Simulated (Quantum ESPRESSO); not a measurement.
# BaF2 (Frankdicksonite): phonons by level of theory, part 2 of 3

How much do the vibrations of BaF2 (Frankdicksonite) move from one level of theory to another?

Quantum ESPRESSO 7.5; DFT LDA, scalar-relativistic, plane waves, PseudoDojo norm-conserving pseudopotentials.

So far. Step 11 (Zone-centre analysis, PBE, PseudoDojo NC): With PBE and PseudoDojo NC the highest optical mode lies at 233 cm⁻¹, -10.0 % from the first level, in a cell 10.2 % larger. Step 17 (Zone-centre response, PBE+D3(BJ), GBRV ultrasoft): The acoustic modes at Γ come out as far as 1.2 cm⁻¹ from zero, where they should vanish, a small numerical error; the Born charges miss their sum rule by 5.7e-4 e, which is good.

**18. Modes with the sum rule, PBE+D3(BJ), GBRV ultrasoft**

dynmat.in

```
 &input
    fildyn='g.dyn',
    asr='simple',
    fileig='dynmat.eig',
    lperm=.true.,
 /
```

Launch:

```bash
$ dynmat.x -in dynmat.in > dynmat.out
```

Wall time 0.47 s (1 thread of Arm Neoverse V1, shared host).

This step gave:

- mean static dielectric constant: 8.297

Unit eigenvectors of the mass-weighted matrix after the sum rule; no LO-TO term. Modes at Γ, with each element's share of the kinetic energy:

| mode | frequency (cm⁻¹) | symmetry | Ba % | F % |
| --- | --- | --- | --- | --- |
| 1 | 0.0 | acoustic | 78 | 22 |
| 2 | 0.0 | acoustic | 78 | 22 |
| 3 | 0.0 | acoustic | 78 | 22 |
| 4 | 175.7 | T1u | 22 | 78 |
| 5 | 175.7 | T1u | 22 | 78 |
| 6 | 175.7 | T1u | 22 | 78 |
| 7 | 238.5 | T2g | 0 | 100 |
| 8 | 238.5 | T2g | 0 | 100 |
| 9 | 238.5 | T2g | 0 | 100 |

With PBE+D3(BJ) and GBRV ultrasoft the highest optical mode lies at 239 cm⁻¹, -7.8 % from the first level, in a cell 8.8 % larger.

**19. Check by a frozen phonon, PBE+D3(BJ), GBRV ultrasoft**

frozen.in

```
 &control
    calculation='scf',
    prefix='x',
    outdir='./tmp',
    pseudo_dir='./pseudo',
    tprnfor=.true.,
 /
 &system
    ibrav=0,
    nat=3,
    ntyp=2,
    ecutwfc=45.0,
    ecutrho=270.0,
    occupations='fixed',
    nbnd=14,
    vdw_corr='grimme-d3',
    dftd3_version=4,
    dftd3_threebody=.false.,
 /
 &electrons
    conv_thr=1.0d-11,
    mixing_beta=0.7,
    electron_maxstep=100,
 /
ATOMIC_SPECIES
 Ba    137.3270  Ba.upf
 F      18.9984  F.upf
CELL_PARAMETERS angstrom
    -3.116018242    0.000000000    3.116018242
     0.000000000    3.116018242    3.116018242
    -3.116018242    3.116018242    0.000000000
ATOMIC_POSITIONS crystal
 Ba     0.000000000   0.000000000   0.000000000
 F      0.749716326   0.750283674   0.745469838
 F      0.250283674   0.249716326   0.254530162
K_POINTS automatic
 8 8 8 0 0 0
```

Launch:

```bash
$ OMP_NUM_THREADS=1 mpirun -n 4 pw.x -nk 4 -in frozen.in > frozen.out
```

It took 44 s on 4 MPI ranks.

This step gave:

| Quantity | Value |
| --- | --- |
| gap on the k-mesh | 6.735 eV |
| frequency from the forces | 238.6 cm⁻¹ |
| frequency from linear response | 238.5 cm⁻¹ |

The forces give 238.6 cm⁻¹ against 238.5 cm⁻¹ from linear response after the sum rule.

**20. A frozen mode, PBE+D3(BJ), GBRV ultrasoft**

Edit frozen.in of step 19 so:

```diff
@@ -32,5 +32,5 @@
 ATOMIC_POSITIONS crystal
- Ba     0.000000000   0.000000000   0.000000000
- F      0.749716326   0.750283674   0.745469838
- F      0.250283674   0.249716326   0.254530162
+ Ba     0.001201733  -0.001113758   0.000130360
+ F      0.745656823   0.754025255   0.749529342
+ F      0.245656823   0.254025255   0.249529342
 K_POINTS automatic
```

Wall time 48 s (4 MPI ranks).

This step gave:

- gap on the k-mesh: 6.738 eV
- frequency from the forces: 175.9 cm⁻¹
- frequency from linear response: 175.7 cm⁻¹

The forces give 175.9 cm⁻¹ against 175.7 cm⁻¹ from linear response after the sum rule.

**21. Relaxation, Wu-Cohen GGA, GBRV ultrasoft**

The potential files stay those of the level before; they were made for another functional, which input_dft overrides.

This step: DFT Wu-Cohen GGA, scalar-relativistic, plane waves, GBRV ultrasoft pseudopotentials (Quantum ESPRESSO 7.5).

relax.in

```
 &control
    calculation='vc-relax',
    prefix='x',
    outdir='./tmp',
    pseudo_dir='./pseudo',
    tprnfor=.true.,
    tstress=.true.,
    forc_conv_thr=2.0d-05,
    etot_conv_thr=1.0d-07,
    nstep=40,
 /
 &system
    ibrav=0,
    nat=3,
    ntyp=2,
    ecutwfc=54,
    ecutrho=324.0,
    input_dft='wc',
    occupations='fixed',
    nbnd=14,
 /
 &electrons
    conv_thr=1.0d-11,
    mixing_beta=0.7,
    electron_maxstep=100,
 /
 &ions
 /
 &cell
    press_conv_thr=0.2,
 /
ATOMIC_SPECIES
 Ba    137.3270  Ba.upf
 F      18.9984  F.upf
CELL_PARAMETERS angstrom
    -3.029967808    0.000000000    3.029967808
     0.000000000    3.029967808    3.029967808
    -3.029967808    3.029967808    0.000000000
ATOMIC_POSITIONS crystal
 Ba     0.000000000   0.000000000   0.000000000
 F      0.750000000   0.750000000   0.750000000
 F      0.250000000   0.250000000   0.250000000
K_POINTS automatic
 8 8 8 0 0 0
```

Launch:

```bash
$ OMP_NUM_THREADS=1 mpirun -n 4 pw.x -nk 4 -in relax.in > relax.out
```

Elapsed: 60 s, on 4 MPI ranks.

Step by step:

| step | energy less that of the first step (eV) | largest force (eV/Å) | pressure (GPa) | volume (Å³) |
| --- | --- | --- | --- | --- |
| 1 | 0.0000 | 0.0000 | 3.82 | 55.63 |
| 2 | -0.0209 | 0.0000 | 2.34 | 56.72 |
| 3 | -0.0330 | 0.0000 | 0.88 | 57.94 |
| 4 | -0.0352 | 0.0000 | 0.06 | 58.70 |
| 5 | -0.0352 | 0.0000 | 0.00 | 58.75 |
| 6 | -0.0352 | 0.0000 | 0.00 | 58.75 |
| 7 | -0.0357 | 0.0000 | 0.00 | 58.75 |

| conventional cell, symmetrised | before | after | change |
| --- | --- | --- | --- |
| a (Å) | 6.060 | 6.171 | +1.8 % |
| b (Å) | 6.060 | 6.171 | +1.8 % |
| c (Å) | 6.060 | 6.171 | +1.8 % |
| volume (Å³/atom) | 18.54 | 19.58 | +5.6 % |

The relaxed structure:

```cif
data_structure
_symmetry_space_group_name_H-M 'P 1'
_symmetry_Int_Tables_number 1
_cell_length_a 4.3636
_cell_length_b 4.3636
_cell_length_c 4.3636
_cell_angle_alpha 60.000
_cell_angle_beta 60.000
_cell_angle_gamma 60.000
_cell_volume 58.75
loop_
_atom_site_label
_atom_site_type_symbol
_atom_site_fract_x
_atom_site_fract_y
_atom_site_fract_z
_atom_site_occupancy
Ba1 Ba 0.00000 0.00000 0.00000 1
F2 F 0.75000 0.75000 0.75000 1
F3 F 0.25000 0.25000 0.25000 1
```

Read from the output:

* volume per atom: 19.58 Å³
* pressure: -0.002 GPa
* gap on the k-mesh: 6.872 eV

The volume changes by +5.6 % from the cell with which this run began.

**22. Self-consistent run for the response, Wu-Cohen GGA, GBRV ultrasoft**

scf.in

```
 &control
    calculation='scf',
    prefix='x',
    outdir='./tmp',
    pseudo_dir='./pseudo',
    tprnfor=.true.,
    tstress=.true.,
 /
 &system
    ibrav=0,
    nat=3,
    ntyp=2,
    ecutwfc=45.0,
    ecutrho=270.0,
    input_dft='wc',
    occupations='fixed',
    nbnd=14,
 /
 &electrons
    conv_thr=1.0d-12,
    mixing_beta=0.7,
    electron_maxstep=100,
 /
ATOMIC_SPECIES
 Ba    137.3270  Ba.upf
 F      18.9984  F.upf
CELL_PARAMETERS angstrom
    -3.085556055    0.000000000    3.085556055
     0.000000000    3.085556055    3.085556055
    -3.085556055    3.085556055    0.000000000
ATOMIC_POSITIONS crystal
 Ba     0.000000000   0.000000000   0.000000000
 F      0.750000000   0.750000000   0.750000000
 F      0.250000000   0.250000000   0.250000000
K_POINTS automatic
 8 8 8 0 0 0
```

Launch:

```bash
$ OMP_NUM_THREADS=1 mpirun -n 4 pw.x -nk 4 -in scf.in > scf.out
```

The job ended after 12 s (4 MPI ranks).

This step gave:

| Item | Value |
| --- | --- |
| pressure | -0.008 GPa |

**23. Linear response at Γ, Wu-Cohen GGA, GBRV ultrasoft**

It starts from a fresh copy of the ground state of step 22.

ph.in

```
phonons
 &inputph
    prefix='x',
    outdir='./tmp',
    fildyn='g.dyn',
    tr2_ph=1.0d-18,
    epsil=.true.,
 /
0.000000000000 0.000000000000 0.000000000000
```

Launch:

```bash
$ OMP_NUM_THREADS=1 mpirun -n 4 ph.x -nk 4 -in ph.in > ph.out
```

Elapsed: 2.7 min, on 4 MPI ranks.

Read from the output:

```yaml
miss_of_the_charge_sum_rule: 5.50e-4 e
largest_acoustic_frequency_at_the_zone_centre_before_the_sum_rule: -1.28 cm⁻¹
highest_optical_zone_centre_mode_no_lo_to_term: 242.4 cm⁻¹
lowest_optical_zone_centre_mode: 182.8 cm⁻¹
mean_high_frequency_dielectric_constant: 2.400
largest_born_charge_in_size_third_of_the_trace: 2.614 e
```

Born charge (rows field, columns displacement), before the sum rule (e), principal values of the symmetric part by kind of site:

| atom | atoms with these values | low | middle | high | mean |
| --- | --- | --- | --- | --- | --- |
| Ba1 | 1 | 2.61 | 2.61 | 2.61 | 2.61 |
| F2 | 2 | -1.31 | -1.31 | -1.31 | -1.31 |

In full for F2:

```
-1.31  0.00  0.00
 0.00 -1.31  0.00
 0.00  0.00 -1.31
```

The acoustic modes at Γ come out as far as 1.3 cm⁻¹ from zero, where they should vanish, a small numerical error; the Born charges miss their sum rule by 5.5e-4 e, which is good.

**24. Zone-centre analysis, Wu-Cohen GGA, GBRV ultrasoft**

dynmat.in is that of step 18.

Launch:

```bash
$ dynmat.x -in dynmat.in > dynmat.out
```

It took 0.47 s on 1 thread.

Numbers from this step:

| Property | Result |
| --- | --- |
| mean static dielectric constant | 8.153 |

Unit eigenvectors of the mass-weighted matrix after the sum rule; no LO-TO term. Modes at Γ, with each element's share of the kinetic energy:

| mode | frequency (cm⁻¹) | symmetry | Ba % | F % |
| --- | --- | --- | --- | --- |
| 1 | 0.0 | acoustic | 78 | 22 |
| 2 | 0.0 | acoustic | 78 | 22 |
| 3 | 0.0 | acoustic | 78 | 22 |
| 4 | 182.8 | T1u | 22 | 78 |
| 5 | 182.8 | T1u | 22 | 78 |
| 6 | 182.8 | T1u | 22 | 78 |
| 7 | 242.4 | T2g | 0 | 100 |
| 8 | 242.4 | T2g | 0 | 100 |
| 9 | 242.4 | T2g | 0 | 100 |

With Wu-Cohen GGA and GBRV ultrasoft the highest optical mode lies at 242 cm⁻¹, -6.3 % from the first level, in a cell 5.6 % larger.

**25. A frozen mode, Wu-Cohen GGA, GBRV ultrasoft**

frozen.in

```
 &control
    calculation='scf',
    prefix='x',
    outdir='./tmp',
    pseudo_dir='./pseudo',
    tprnfor=.true.,
 /
 &system
    ibrav=0,
    nat=3,
    ntyp=2,
    ecutwfc=45.0,
    ecutrho=270.0,
    input_dft='wc',
    occupations='fixed',
    nbnd=14,
 /
 &electrons
    conv_thr=1.0d-11,
    mixing_beta=0.7,
    electron_maxstep=100,
 /
ATOMIC_SPECIES
 Ba    137.3270  Ba.upf
 F      18.9984  F.upf
CELL_PARAMETERS angstrom
    -3.085556055    0.000000000    3.085556055
     0.000000000    3.085556055    3.085556055
    -3.085556055    3.085556055    0.000000000
ATOMIC_POSITIONS crystal
 Ba     0.000000000   0.000000000   0.000000000
 F      0.745566247   0.754433753   0.749572393
 F      0.254433753   0.245566247   0.250427607
K_POINTS automatic
 8 8 8 0 0 0
```

Launch:

```bash
$ OMP_NUM_THREADS=1 mpirun -n 4 pw.x -nk 4 -in frozen.in > frozen.out
```

It took 56 s on 4 MPI ranks; 3.7 min of CPU time.

This step gave:

```
gap on the k-mesh              : 6.869 eV
frequency from the forces      : 242.5 cm⁻¹
frequency from linear response : 242.4 cm⁻¹
```

The forces give 242.5 cm⁻¹ against 242.4 cm⁻¹ from linear response after the sum rule.

**26. A frozen mode, Wu-Cohen GGA, GBRV ultrasoft**

Edit frozen.in of step 25 so:

```diff
@@ -30,5 +30,5 @@
 ATOMIC_POSITIONS crystal
- Ba     0.000000000   0.000000000   0.000000000
- F      0.745566247   0.754433753   0.749572393
- F      0.254433753   0.245566247   0.250427607
+ Ba     0.000009254  -0.000298338   0.001335859
+ F      0.749966662   0.751078257   0.745171977
+ F      0.249966662   0.251078257   0.245171977
 K_POINTS automatic
```

Run time: 52 s. Hardware: 4 MPI ranks.

Numbers from this step:

```yaml
gap_on_the_k_mesh: 6.872 eV
frequency_from_the_forces: 183 cm⁻¹
frequency_from_linear_response: 182.8 cm⁻¹
```

The forces give 183.0 cm⁻¹ against 182.8 cm⁻¹ from linear response after the sum rule.

**27. Relaxing the cell and atoms, vdW-DF-cx, GBRV ultrasoft**

The potential files stay those of the level before; they were made for another functional, which input_dft overrides.

This step: DFT vdW-DF-cx, scalar-relativistic, plane waves, GBRV ultrasoft pseudopotentials (Quantum ESPRESSO 7.5).

Edit relax.in of step 21 so:

```diff
@@ -17,3 +17,3 @@
     ecutrho=324.0,
-    input_dft='wc',
+    input_dft='vdw-df-cx',
     occupations='fixed',
```

Launch:

```bash
$ OMP_NUM_THREADS=1 mpirun -n 4 pw.x -nk 4 -in relax.in > relax.out
```

Wall time 99 s (4 MPI ranks); 6.6 min of CPU time.

The steps of the relaxation:

| step | energy less that of the first step (eV) | largest force (eV/Å) | pressure (GPa) | volume (Å³) |
| --- | --- | --- | --- | --- |
| 1 | 0.0000 | 0.0000 | 4.73 | 55.63 |
| 2 | -0.0320 | 0.0000 | 2.90 | 56.99 |
| 3 | -0.0508 | 0.0000 | 1.12 | 58.50 |
| 4 | -0.0545 | 0.0000 | 0.09 | 59.50 |
| 5 | -0.0545 | 0.0000 | 0.00 | 59.58 |
| 6 | -0.0545 | 0.0000 | 0.00 | 59.58 |
| 7 | -0.0552 | 0.0000 | 0.00 | 59.58 |

| conventional cell, symmetrised | before | after | change |
| --- | --- | --- | --- |
| a (Å) | 6.060 | 6.200 | +2.3 % |
| b (Å) | 6.060 | 6.200 | +2.3 % |
| c (Å) | 6.060 | 6.200 | +2.3 % |
| volume (Å³/atom) | 18.54 | 19.86 | +7.1 % |

Final coordinates:

```cif
data_structure
_symmetry_space_group_name_H-M 'P 1'
_symmetry_Int_Tables_number 1
_cell_length_a 4.3841
_cell_length_b 4.3841
_cell_length_c 4.3841
_cell_angle_alpha 60.000
_cell_angle_beta 60.000
_cell_angle_gamma 60.000
_cell_volume 59.58
loop_
_atom_site_label
_atom_site_type_symbol
_atom_site_fract_x
_atom_site_fract_y
_atom_site_fract_z
_atom_site_occupancy
Ba1 Ba 0.00000 0.00000 0.00000 1
F2 F 0.75000 0.75000 0.75000 1
F3 F 0.25000 0.25000 0.25000 1
```

Numbers from this step:

| Item | Value |
| --- | --- |
| volume per atom | 19.86 Å³ |
| pressure | -0.002 GPa |
| gap on the k-mesh | 6.867 eV |

The volume changes by +7.1 % from the cell with which this run began.

**28. Self-consistent run for the response, vdW-DF-cx, GBRV ultrasoft**

Edit scf.in of step 22 so:

```diff
@@ -14,3 +14,3 @@
     ecutrho=270.0,
-    input_dft='wc',
+    input_dft='vdw-df-cx',
     occupations='fixed',
@@ -27,5 +27,5 @@
 CELL_PARAMETERS angstrom
-    -3.085556055    0.000000000    3.085556055
-     0.000000000    3.085556055    3.085556055
-    -3.085556055    3.085556055    0.000000000
+    -3.100039845    0.000000000    3.100039845
+     0.000000000    3.100039845    3.100039845
+    -3.100039845    3.100039845    0.000000000
 ATOMIC_POSITIONS crystal
```

Launch:

```bash
$ OMP_NUM_THREADS=1 mpirun -n 4 pw.x -nk 4 -in scf.in > scf.out
```

It took 31 s on 4 MPI ranks; 2.1 min of CPU time.

This step gave:

```yaml
pressure: -0.006000 GPa
gap_on_the_k_mesh: 6.868 eV
```

**29. Linear response at Γ, vdW-DF-cx, GBRV ultrasoft**

It starts from a fresh copy of the ground state of step 28.

ph.in is that of step 23.

Launch:

```bash
$ OMP_NUM_THREADS=1 mpirun -n 4 ph.x -nk 4 -in ph.in > ph.out
```

Elapsed: 3.9 min, on 4 MPI ranks; 16 min of CPU time.

This step gave:

- miss of the charge sum rule: 5.60e-4 e
- largest acoustic frequency at the zone centre before the sum rule: 6.45 cm⁻¹
- highest optical zone-centre mode (no LO-TO term): 243.0 cm⁻¹
- lowest optical zone-centre mode: 182.5 cm⁻¹
- mean high-frequency dielectric constant: 2.368
- largest Born charge in size (third of the trace): 2.604 e

Born charge (rows field, columns displacement), before the sum rule (e), principal values of the symmetric part by kind of site:

| atom | atoms with these values | low | middle | high | mean |
| --- | --- | --- | --- | --- | --- |
| Ba1 | 1 | 2.60 | 2.60 | 2.60 | 2.60 |
| F2 | 2 | -1.30 | -1.30 | -1.30 | -1.30 |

In full for Ba1:

```
2.60 0.00 0.00
0.00 2.60 0.00
0.00 0.00 2.60
```

The acoustic modes at Γ come out as far as 6.5 cm⁻¹ from zero, where they should vanish, a small numerical error; the Born charges miss their sum rule by 5.6e-4 e, which is good.

**30. Zone-centre analysis, vdW-DF-cx, GBRV ultrasoft**

dynmat.in is that of step 24.

Launch:

```bash
$ dynmat.x -in dynmat.in > dynmat.out
```

Wall time 0.47 s (1 thread).

This step gave:

```
mean static dielectric constant : 8.017
```

Unit eigenvectors of the mass-weighted matrix after the sum rule; no LO-TO term. The modes at Γ (shares of kinetic energy by element, %):

| mode | frequency (cm⁻¹) | symmetry | Ba % | F % |
| --- | --- | --- | --- | --- |
| 1 | 0.0 | acoustic | 78 | 22 |
| 2 | 0.0 | acoustic | 78 | 22 |
| 3 | 0.0 | acoustic | 78 | 22 |
| 4 | 182.5 | T1u | 22 | 78 |
| 5 | 182.5 | T1u | 22 | 78 |
| 6 | 182.5 | T1u | 22 | 78 |
| 7 | 243.0 | T2g | 0 | 100 |
| 8 | 243.0 | T2g | 0 | 100 |
| 9 | 243.0 | T2g | 0 | 100 |

With vdW-DF-cx and GBRV ultrasoft the highest optical mode lies at 243 cm⁻¹, -6.1 % from the first level, in a cell 7.1 % larger.

**31. A frozen mode, vdW-DF-cx, GBRV ultrasoft**

frozen.in

```
 &control
    calculation='scf',
    prefix='x',
    outdir='./tmp',
    pseudo_dir='./pseudo',
    tprnfor=.true.,
 /
 &system
    ibrav=0,
    nat=3,
    ntyp=2,
    ecutwfc=45.0,
    ecutrho=270.0,
    input_dft='vdw-df-cx',
    occupations='fixed',
    nbnd=14,
 /
 &electrons
    conv_thr=1.0d-11,
    mixing_beta=0.7,
    electron_maxstep=100,
 /
ATOMIC_SPECIES
 Ba    137.3270  Ba.upf
 F      18.9984  F.upf
CELL_PARAMETERS angstrom
    -3.100039845    0.000000000    3.100039845
     0.000000000    3.100039845    3.100039845
    -3.100039845    3.100039845    0.000000000
ATOMIC_POSITIONS crystal
 Ba     0.000000000   0.000000000   0.000000000
 F      0.747193626   0.752806374   0.752032274
 F      0.252806374   0.247193626   0.247967726
K_POINTS automatic
 8 8 8 0 0 0
```

Launch:

```bash
$ OMP_NUM_THREADS=1 mpirun -n 4 pw.x -nk 4 -in frozen.in > frozen.out
```

Elapsed: 74 s, on 4 MPI ranks.

Numbers from this step:

```yaml
gap_on_the_k_mesh: 6.866 eV
frequency_from_the_forces: 243 cm⁻¹
frequency_from_linear_response: 243 cm⁻¹
```

The forces give 243.0 cm⁻¹ against 243.0 cm⁻¹ from linear response after the sum rule.

**32. A frozen mode, vdW-DF-cx, GBRV ultrasoft**

Edit frozen.in of step 31 so:

```diff
@@ -30,5 +30,5 @@
 ATOMIC_POSITIONS crystal
- Ba     0.000000000   0.000000000   0.000000000
- F      0.747193626   0.752806374   0.752032274
- F      0.252806374   0.247193626   0.247967726
+ Ba     0.000883048  -0.000695761  -0.000642967
+ F      0.746807936   0.752514876   0.752323772
+ F      0.246807936   0.252514876   0.252323772
 K_POINTS automatic
```

The job ended after 76 s (4 MPI ranks; 5 min of CPU time).

Read from the output:

```yaml
gap_on_the_k_mesh: 6.868 eV
frequency_from_the_forces: 182.5 cm⁻¹
frequency_from_linear_response: 182.5 cm⁻¹
```

The forces give 182.5 cm⁻¹ against 182.5 cm⁻¹ from linear response after the sum rule.

**33. Relaxing the cell and atoms, LDA, JTH PAW**

The potential files change with the level, under the same file names as before.

This step: DFT LDA, scalar-relativistic, plane waves, JTH PAW pseudopotentials (Quantum ESPRESSO 7.5).

Edit relax.in of step 27 so:

```diff
@@ -15,5 +15,4 @@
     ntyp=2,
-    ecutwfc=54,
-    ecutrho=324.0,
-    input_dft='vdw-df-cx',
+    ecutwfc=60,
+    ecutrho=300.0,
     occupations='fixed',
```

Launch:

```bash
$ OMP_NUM_THREADS=1 mpirun -n 4 pw.x -nk 4 -in relax.in > relax.out
```

The job ended after 43 s (4 MPI ranks; 2.9 min of CPU time).

Little changed from the start: no atom moved by 0.005 Å and no cell edge by 0.1 %.

Numbers from this step:

```yaml
volume_per_atom: 18.59 Å³
pressure: 0.003000 GPa
gap_on_the_k_mesh: 6.657 eV
```

The volume changes by +0.3 % from the cell with which this run began.

[end of part 2 of 3]

[Host names and launcher messages were left out of these logs when they were recorded.]

[Logs are printed without paths, hosts, clocks, repeated set-up lines and the standing remarks that a program may print on its own settings, such as how far it seeks lower states.]

[Hosts, paths, dates, database ids (printed as entryN), source tags and the programs' standing remarks are cut or masked in the printed files.]
